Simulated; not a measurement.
# Charge state +1 of P_i (4-fold void) in BP (F-43m), part 2 of 2

Aim: the structure, spin and electronic states of P_i (4-fold void) in BP (F-43m) with charge +1. The model is a cell of 54 host atoms with 1 P put in.

Plane-wave PAW DFT, r2SCAN; relaxation and single points of a defect supercell at fixed charge in a uniform background.

So far: The starting structure; Relaxation, r2SCAN.

## 2. Relaxation, r2SCAN (continued)

Level of this step: plane-wave PAW DFT, r2SCAN; relaxation of all atoms of a defect supercell at fixed charge in a uniform background; PAW set soft_1.

The steps of the relaxation:

```
step  energy less that of the first step (eV)  largest force component (eV/Å)
   1                                   0.0000                          4.2149
   2                                  -2.1356                          2.1621
   3                                  -2.8669                          0.8031
   4                                  -3.1433                          1.4316
   5                                  -3.4515                          1.4345
   6                                  -3.9228                          0.9959
   7                                  -3.9690                          2.1278
   8                                  -4.1328                          0.1974
   9                                  -4.1400                          0.1589
  10                                  -4.1536                          0.3988
  11                                  -4.1771                          0.2703
  12                                  -4.2644                          0.4253
  13                                  -4.3112                          0.6174
  14                                  -4.3957                          0.3058
  15                                  -4.4151                          0.1707
  16                                  -4.4184                          0.0304
  17                                  -4.4187                          0.0134
```

The atoms that moved most (Å, from the sites as typed, ahead of the random displacement):

```
atom      dx      dy      dz  length
 P55   1.271  -0.253  -0.213   1.313
 P24   0.894   0.250  -0.222   0.955
 B37  -0.302   0.120  -0.097   0.339
 B47  -0.234  -0.121   0.146   0.301
 B25   0.221  -0.116  -0.103   0.270
 B43   0.148   0.116   0.137   0.233
 P36  -0.147   0.013  -0.072   0.165
 P22  -0.122  -0.066   0.021   0.140
```

The largest force component ends at 0.0134 eV/Å, within the tolerance of 0.02 eV/Å. The energy fell by 4.42 eV, counted from the randomly displaced start.

Neighbours of P55 at the end:

```
atom  distance (Å)
 B47         1.835
 B37         1.872
 P24         1.958
 P22         2.515
 P36         2.571
 B25         2.752
 B41         2.802
 P40         2.876
 P54         2.931
```

Among the bonds that opened: P24–B37 1.96 to 2.73 Å; P24–B47 1.96 to 3.10 Å.

Among the atoms that came to bonding distance: P24–P55 1.96 Å (from 2.27).

## 3. Single point on the relaxed structure

This run also reports how far each state near the gap is spread, and the spin density at the nuclei.

Input file qp1_M2.point/input.yaml:

```yaml
crystal:
  checkpoint: "../qp1_M2.relax.run"
  host: checkpoint
total_charge: 1
basis:
  ecutwfc: 500
  xc_grid: 2
hamiltonian:
  xc: r2scan
  pseudopotentials: { kind: paw, paw: { folder: soft_1 } }
kpoints:
  mp_grid: { grid: [2, 2, 2], shift: [0.5, 0.5, 0.5] }
magnetization:
  spin_polarized: true
  initial_magnetization: 2
  spin_locking: { lock_magnetization: hard }
scf:
  occupations: { method: fixed }
  max_iter: 80
output:
  forces: true
  eigenvalues: true
  charged_corrections:
    epsilon: 9.31
    static_epsilon: 9.42
    defect_position: [0.75, 0.083333, 0.75]
  eigenstates: { localisation: true }
  populations: true
  efg: {}
  band_densities: [{ bands: [v1, v1] }, { bands: [c1, c1] }]
  write_density: true
  write_potential: true
  volumetric_format: npy
  elf: true
checkpoint:
  read: "../qp1_M2.relax.run"
  write: "../qp1_M2.point.run"
  compress: false
  write_wavefunctions: false
  write_every: 100000
```

Command:

```bash
> dft run input.yaml --threads 4 --pin off --max-ram 7536MiB --backend cpu --events-out ev --progress --plain --runs-dir out
```

Numbers of over 12 decimals in the logs are rounded to 6 here.

The log of the run:

```text
[...]
crystal.checkpoint: the structure is that of <dir>, a `relax` run, at its step 17: its result, under r2scan at a charge of 1 e; 55 atoms read, 0 with a starting moment; crystal.structure_sha256 for this input is
[...]
Crystal: 55 atoms, lattice volume = 630.129 Å³
Basis set: ecut = 500 eV, 16049 PW (Γ), exchange–correlation on 144×144×144 points (8 copies of the dense FFT grid, shifted against one another)
Bands: 166, of which v1, the nominal top of the filled ones, is band 110 counted from 1 (109 counted from 0)
Symmetry: 1 space group operations
[...]
k-points: 4 of 8 (time reversal used)
[...]
Stability of the state it starts from, as read at its close in the collinear treatment: not read, because the mixer in use, unlike msr1, does not test its closes by its own steps (another_mixer); its run was given moments
Starting moments: Σ|m| = 2 μB on 55 of 55 sites; this step starts from the density that it was given
[...]
SCF iter   1: F=—  HF=-25511.223032 eV  |F-HF|=—  |Δ(HF+E_count)|=         —  Δρ=7.93e-7 (↑7.85e-7 ↓7.93e-7)  dr2=1.19e-8  dr2_τ=4.44e-11  dr2_m=1.43e-11  M=2.000 μB ∫|m|=2.142 μB  β_m=1.20  ethr=1.71e-11  ⟨swp⟩=3.5  Hψ=3118  notcnv=0
[...]
SCF iter   2: F=-25511.223032 eV  HF=-25511.223032 eV  |F-HF|=3.06e-9  |Δ(HF+E_count)|=   2.32e-9  Δρ=5.99e-7 (↑5.95e-7 ↓5.99e-7)  dr2=6.56e-9  dr2_τ=2.40e-11  dr2_m=2.11e-12  M=2.000 μB ∫|m|=2.142 μB  ethr=5.39e-12  ⟨swp⟩=8.0  Hψ=5977  notcnv=0
SCF 1 converged in 2 iterations: F = -25511.223032 eV  dr2 = 6.56e-9
[...]
this state was not tested for a lower state beside it, because the mixer in use, unlike msr1, does not test its closes by its own steps (another_mixer; see scf.mixing.algorithm and scf.lower_state_search)
SCF converged after 2 iterations
Magnetization: 2.0000 μB (111.0000 up, 109.0000 down)
Absolute magnetization: 2.1460 μB (∫|ρ↑−ρ↓|, with the PAW one-centre terms)
[...]
Per-site moments (μB) at R_I (Å): [(0.00416138, 0.807903), (0.013606, 0.782636), (0.000423383, 0.808305), [... 52 left out ...]
Free energy (F): -25511.223032 eV
[...]
Internal energy: -25511.223032 eV  (E = F + TS)
E sigma→0 (E₀):  -25511.223032 eV
Fermi energy:    9.744815 (↑ 9.744815, ↓ 9.238532) eV
[...]
--- Forces (eV/Å), atoms counted from 1 ---
  atom   1  B      0.00465681    -0.00260072    -0.00205816
  atom   2  P      0.00412984    -0.01169464    -0.00640299
  [... 2 atoms left out ...]
  atom   5  B      0.00228357    -0.00229778     0.00034461
  [... 16 atoms left out ...]
  atom  22  P     -0.00025371    -0.00053730    -0.00145125
  [... 13 atoms left out ...]
  atom  36  P     -0.00494441     0.01342065    -0.00747530
  atom  37  B      0.00308974    -0.01061118    -0.01025510
  [... 2 atoms left out ...]
  atom  40  P     -0.00034813    -0.00498660    -0.00170247
  atom  41  B      0.00362108    -0.00058390     0.00059462
  [... 5 atoms left out ...]
  atom  47  B     -0.00090452     0.00984283     0.00044220
  [... 4 atoms left out ...]
  atom  52  P     -0.00083085     0.00068356    -0.00025661
  [... 1 atom left out ...]
  atom  54  P      0.00020388     0.00040175     0.00619377
  atom  55  P     -0.00124487     0.00282926     0.00952346
  max |Σ_I F_I| component: 1.33e-3 eV/Å
--- PAW observables at the nuclei: V_zz in 10²¹ V/m², potentials from the cell's mean, atoms counted from 1 ---
  [... 8 lines on atoms farther from the defect left out ...]
  atom   5  B  V_zz =    -0.094906   η = 0.9978   by run symmetry: allowed
            electrostatic potential = -326.163306 V   contact ρ = 485.065442 e/Å³   contact ρ_s (e/Å³): all electrons +0.056882, valence +0.052872
  [... 32 lines on atoms farther from the defect left out ...]
  atom  22  P  V_zz =    -2.208130   η = 0.6654   by run symmetry: allowed
[...]
atom  36  P  V_zz =    -1.893981   η = 0.7608   by run symmetry: allowed
[...]
atom  37  B  V_zz =    +0.517797   η = 0.8665   by run symmetry: allowed
[...]
atom  40  P  V_zz =    -1.355256   η = 0.7407   by run symmetry: allowed
[...]
atom  41  B  V_zz =    -0.190866   η = 0.8323   by run symmetry: allowed
[...]
atom  47  B  V_zz =    +0.371073   η = 0.8780   by run symmetry: allowed
[...]
atom  52  P  V_zz =    -0.434467   η = 0.6810   by run symmetry: allowed
[...]
atom  54  P  V_zz =    -1.139884   η = 0.2966   by run symmetry: allowed
[...]
atom  55  P  V_zz =    +4.970556   η = 0.6128   by run symmetry: allowed
[...]
--- Charged-cell corrections in eV (Makov–Payne, q = +1.000 e, ε = 9.310 of the electrons, 9.420 with the ions) ---
[...]
E_corr1          = +0.260537  (monopole, q²α_M/2εL)
  F Makov-Payne    = n/a  (the rows are of the electrons' constant alone; dft place-levels tells what screens the charge)
[...]
--- Band table (eV; the first three rows and the last of 8) ---
[...]
[... further k-points left out ...]
--- Löwdin populations: 55 sites ---
  site symbol       q [e]    m [muB]
     0      B      3.6271     0.0087
     1      P      4.2405     0.0111
  [... 2 atoms left out ...]
     4      B      3.6410     0.0061
  [... 16 atoms left out ...]
    21      P      4.2435     0.0104
  [... 13 atoms left out ...]
    35      P      4.2411     0.0166
    36      B      3.6234     0.0536
  [... 2 atoms left out ...]
    39      P      4.2373     0.0276
    40      B      3.6360     0.0106
  [... 5 atoms left out ...]
    46      B      3.6516     0.0808
  [... 4 atoms left out ...]
    51      P      4.2850     0.0038
  [... 1 atom left out ...]
    53      P      4.2399     0.0289
    54      P      4.4176     0.5660
  spilling = 0.009170 (of n_electrons = 220.000000)
--- Band densities, each state counted as filled ---
  window                                       electrons  max residual (eV)  cut levels
  bands: [v1, v1]                    1.000000 + 1.000000             1.7e-5           0
  bands: [c1, c1]                    1.000000 + 1.000000             1.7e-5           0
```

Wall time 61 s (4 threads of Arm Neoverse V1, shared host); peak memory 3 GiB.

States next to the filling edge at the first k-point, on the run's own zero (eigenstates.tsv). The participation number counts the atoms that a state is spread over, of 55; bands count from 0.

```
spin  band  energy (eV)  occupation  participation  largest share on  share
down   103        8.222        1.00           50.7               B45   0.03
down   104        8.330        1.00           48.4               P55   0.04
down   105        8.340        1.00           47.7                P2   0.04
down   106        8.540        1.00           35.9               P55   0.09
down   107        9.130        1.00           51.0               P24   0.03
down   108        9.239        1.00           53.6               B45   0.03
down   109        9.861        0.00           14.4               P24   0.18
down   110       10.057        0.00           13.0               P55   0.19
down   111       11.079        0.00           41.1               P55   0.07
down   112       11.368        0.00           46.8               B25   0.04
down   113       11.471        0.00           50.6               P26   0.03
  up   105        8.275        1.00           50.9                P8   0.03
  up   106        8.379        1.00           49.3               P55   0.05
  up   107        8.742        1.00           15.9               P24   0.20
  up   108        8.987        1.00           22.7               P55   0.15
  up   109        9.270        1.00           47.6               P24   0.06
  up   110        9.294        1.00           49.0               P55   0.05
  up   111       11.004        0.00           37.2               P55   0.08
  up   112       11.323        0.00           45.6               B25   0.05
  up   113       11.420        0.00           51.0               P26   0.03
  up   114       11.502        0.00           50.8               P38   0.03
  up   115       11.641        0.00           48.4               B43   0.04
```

Under r2SCAN at the first k-point of a 2×2×2 shifted mesh, the highest filled state is spin up, spread over 49 of 55 atoms, and the lowest empty one, 0.57 eV above it, is spin down, spread over 14 of 55 atoms.

Löwdin populations of the atoms near the centre, and their excess over far atoms of the same element, which can also hold differences between inequivalent host sites (the log counts sites from 0):

```
atom  distance from the centre (Å)  electrons  excess
 P55                          1.31      4.418   0.148
 B37                          1.95      3.623  -0.003
 B47                          2.01      3.652   0.025
 B41                          2.02      3.636   0.009
  B5                          2.02      3.641   0.015
 P40                          2.31      4.237  -0.033
 P54                          2.32      4.240  -0.030
 P52                          2.34      4.285   0.015
```

The largest moments in the atoms' spheres: P24 0.17, P55 0.17, B47 0.05, B43 0.05, B37 0.04, B25 0.04 μB.

Isotropic hyperfine couplings from the contact spin densities (Fermi contact term with core polarisation, no dipolar part), the largest:

```
atom  isotope  distance from the centre (Å)  contact spin density (e/Å³)  A (MHz)
 P24      31P                          3.18                         2.79    375.0
 P55      31P                          1.31                         2.78    372.7
 P36      31P                          2.34                        0.401     53.8
 P22      31P                          2.34                        0.338     45.3
  P2      31P                          4.98                        0.318     42.7
 P32      31P                          3.87                        0.315     42.3
 P20      31P                          5.00                        0.286     38.4
  P6      31P                          3.87                        0.274     36.8
 P54      31P                          2.32                        0.242     32.5
 P12      31P                          5.02                        0.239     32.0
```

Spin density in the ac plane at fractional y = 0.083, through the centre.

Ten even steps from '_' (-0.006 e/Å³) to '@' (0.072 e/Å³), each cell a mean:
```
..____________......____..::::..__::::....______......
..______________....____..--++**::--**++::..______....
__________________..____..--**@@##--++##==..__________
__________________________..==%%@@==::====::..________
____________________________..--++--....::::..________
______________________________......______....________
______________________________________________________
______________________________........____________....
______________________________............________....
________________________________..........____________
______________________________________________________
______________________________________________________
______________________________________________________
______________________________________________________
______________________________________________________
______________________________________________________
__________________..__________________________________
________________....______..________..________________
__________________..____........______________________
________________________..::--::....__________________
________________________..::----::..__________________
__________________________..::::::....________________
______________....______________....__________________
______________......____....______________________....
```
Columns run along a (9.6 Å), rows up along c (9.6 Å).

Valence density in the ac plane at fractional y = 0.083, through the centre. It is the smooth field of the valence electrons, not physical close to the nuclei.

Ten even steps from '_' (0.04 e/Å³) to '@' (0.92 e/Å³), each cell a mean:
```
**--..____..--**%%##==..____..--++**==::______..--**%%
**==::......::--****==::....::==##@@%%==::____..::==**
----::........::::----::....::--**@@@@##--..____....::
........................__....::==**##**==....______..
__________......____________....::--====--........____
__________..::....__________....::::::......__........
..________..------..________..::--::....______..::--::
--..______..--****==..______..--++++--..______..--++**
##--..____..--**%%##--..____..--**%%**--..____..--**%%
**==::..__..::==****==::..__..::==****==::..__..::==**
----::........::::----::........::------::........::--
............................................__........
__________......____________......____________......__
__________..::....__________........__________........
..________..--==--..________..--==--..________..::----
==..______..==****==..______..--****==::______..--****
##--..____..--**%%**--..____..--**%%##==..____..--**%%
**==::..__..::==****==::......::==****==::..__..::==**
----::........::::----::........::::----::........::--
......................................................
__________......__________........____________......__
__________........__________........__________........
..________..::----..________....::..__________..------
--..______..--****==..______..::----..________..==****
```
Columns run along a (9.6 Å), rows up along c (9.6 Å).

ELF in the ac plane at fractional y = 0.083, through the centre. It is the smooth field of the valence electrons, not physical close to the nuclei.

Ten even steps from '_' (0.02) to '@' (0.90), each cell a mean:
```
%%**--..__::++%%@@@@##--__..::++####**==..____--**%%@@
%%##==::..::==**%%%%##==....--**%%@@@@##==....::==##%%
**++==--::::----++****==::..--**%%@@@@@@**::....::--++
::::::..::::::::::::::........==**%%@@@@##--..........
________..::::..____________..::--++**##**--........__
__________::----::__________..::::::::----..__..::--..
::________--++**++--________::==++==::..______::++**++
**--______--**%%%%**--______--**%%%%**::______::**%%%%
@@**--..__::**%%@@%%**--..__::**%%@@%%**::____::++%%@@
@@##==::..::==**%%%%##==::..::==##%%@@##==::..::==**%%
****==::::::::--++**++==::::..::==++****==::::..::--++
::::::..........::::::::..........::::::::..........::
__________..::..__________....::..____________..::..__
__________::----::__________::----::__________::----::
::________--++**++--________::++**++--..______--++**++
**--..____--##%%%%**--______--**%%%%**--..____--**%%%%
%%**--..__::**%%@@%%**::..__::++%%@@%%**--..__::**%%@@
%%##==::..::==**%%%%**==::..::--**%%%%##++::..::==**%%
**++==--::::::==++++++==--::::::--++++++==--::::::==++
::::::....::::::::::::::::::::::::::::::::....::::..::
__________..::..__________..::::....________..::::..__
__________::----::__________..::::..__________::----..
::________::++**++--..______..::::..________..--++**++
**--______::**%%%%##==..____..--====::..____..--##%%%%
```
Columns run along a (9.6 Å), rows up along c (9.6 Å).

## 4. Summary of results

```json
{
 "charge": "+1",
 "total moment": "2.00 μB, locked in the input",
 "energy gained in the first finished relaxation of this state as set up": "4.42 eV, from the start as set up",
 "largest displacement from the places given at the start": "1.31 Å",
 "neighbours of P55": "B 1.84, B 1.87, P 1.96, P 2.52, P 2.57, B 2.75, B 2.80 Å",
 "highest filled state at the first k-point": "spin up, spread over 49 of 55 atoms",
 "lowest empty state at the first k-point": "0.57 eV above it, spin down, spread over 14 of 55 atoms",
 "largest contact hyperfine coupling": "375 MHz (31P, P24)"
}
```

**Reading.** At charge +1 the cell relaxes by 4.42 eV from its start (a figure that depends in part on that start) in its first finished relaxation; after the last one (r2SCAN) atoms stand up to 1.31 Å from the places given at the start; at the first k-point the highest filled state is spread over 49 of 55 atoms and the lowest empty one lies 0.57 eV above it. The energy fell by 4.419 eV from the randomly displaced start; against the sites as typed, P55 ends farthest off, by 1.31 Å. P55 ends 1.31 Å from where it was put, so the defect's name tells the start alone. What this leaves open: r2SCAN makes the gap too small and tends to spread out bound carriers.

[Logs are printed without paths, hosts, clocks, repeated set-up lines and the standing remarks that a program may print on its own settings, such as how far it seeks lower states.]

[Hosts, paths, dates, database ids (printed as entryN), source tags and the programs' standing remarks are cut or masked in the printed files.]

[A defect's name tells the site on which it was built; relaxed atoms can leave that site.]

[For some hosts the program warned that the k-mesh of the response run may be too coarse for force constants and the static dielectric constant; such warnings are not shown here.]
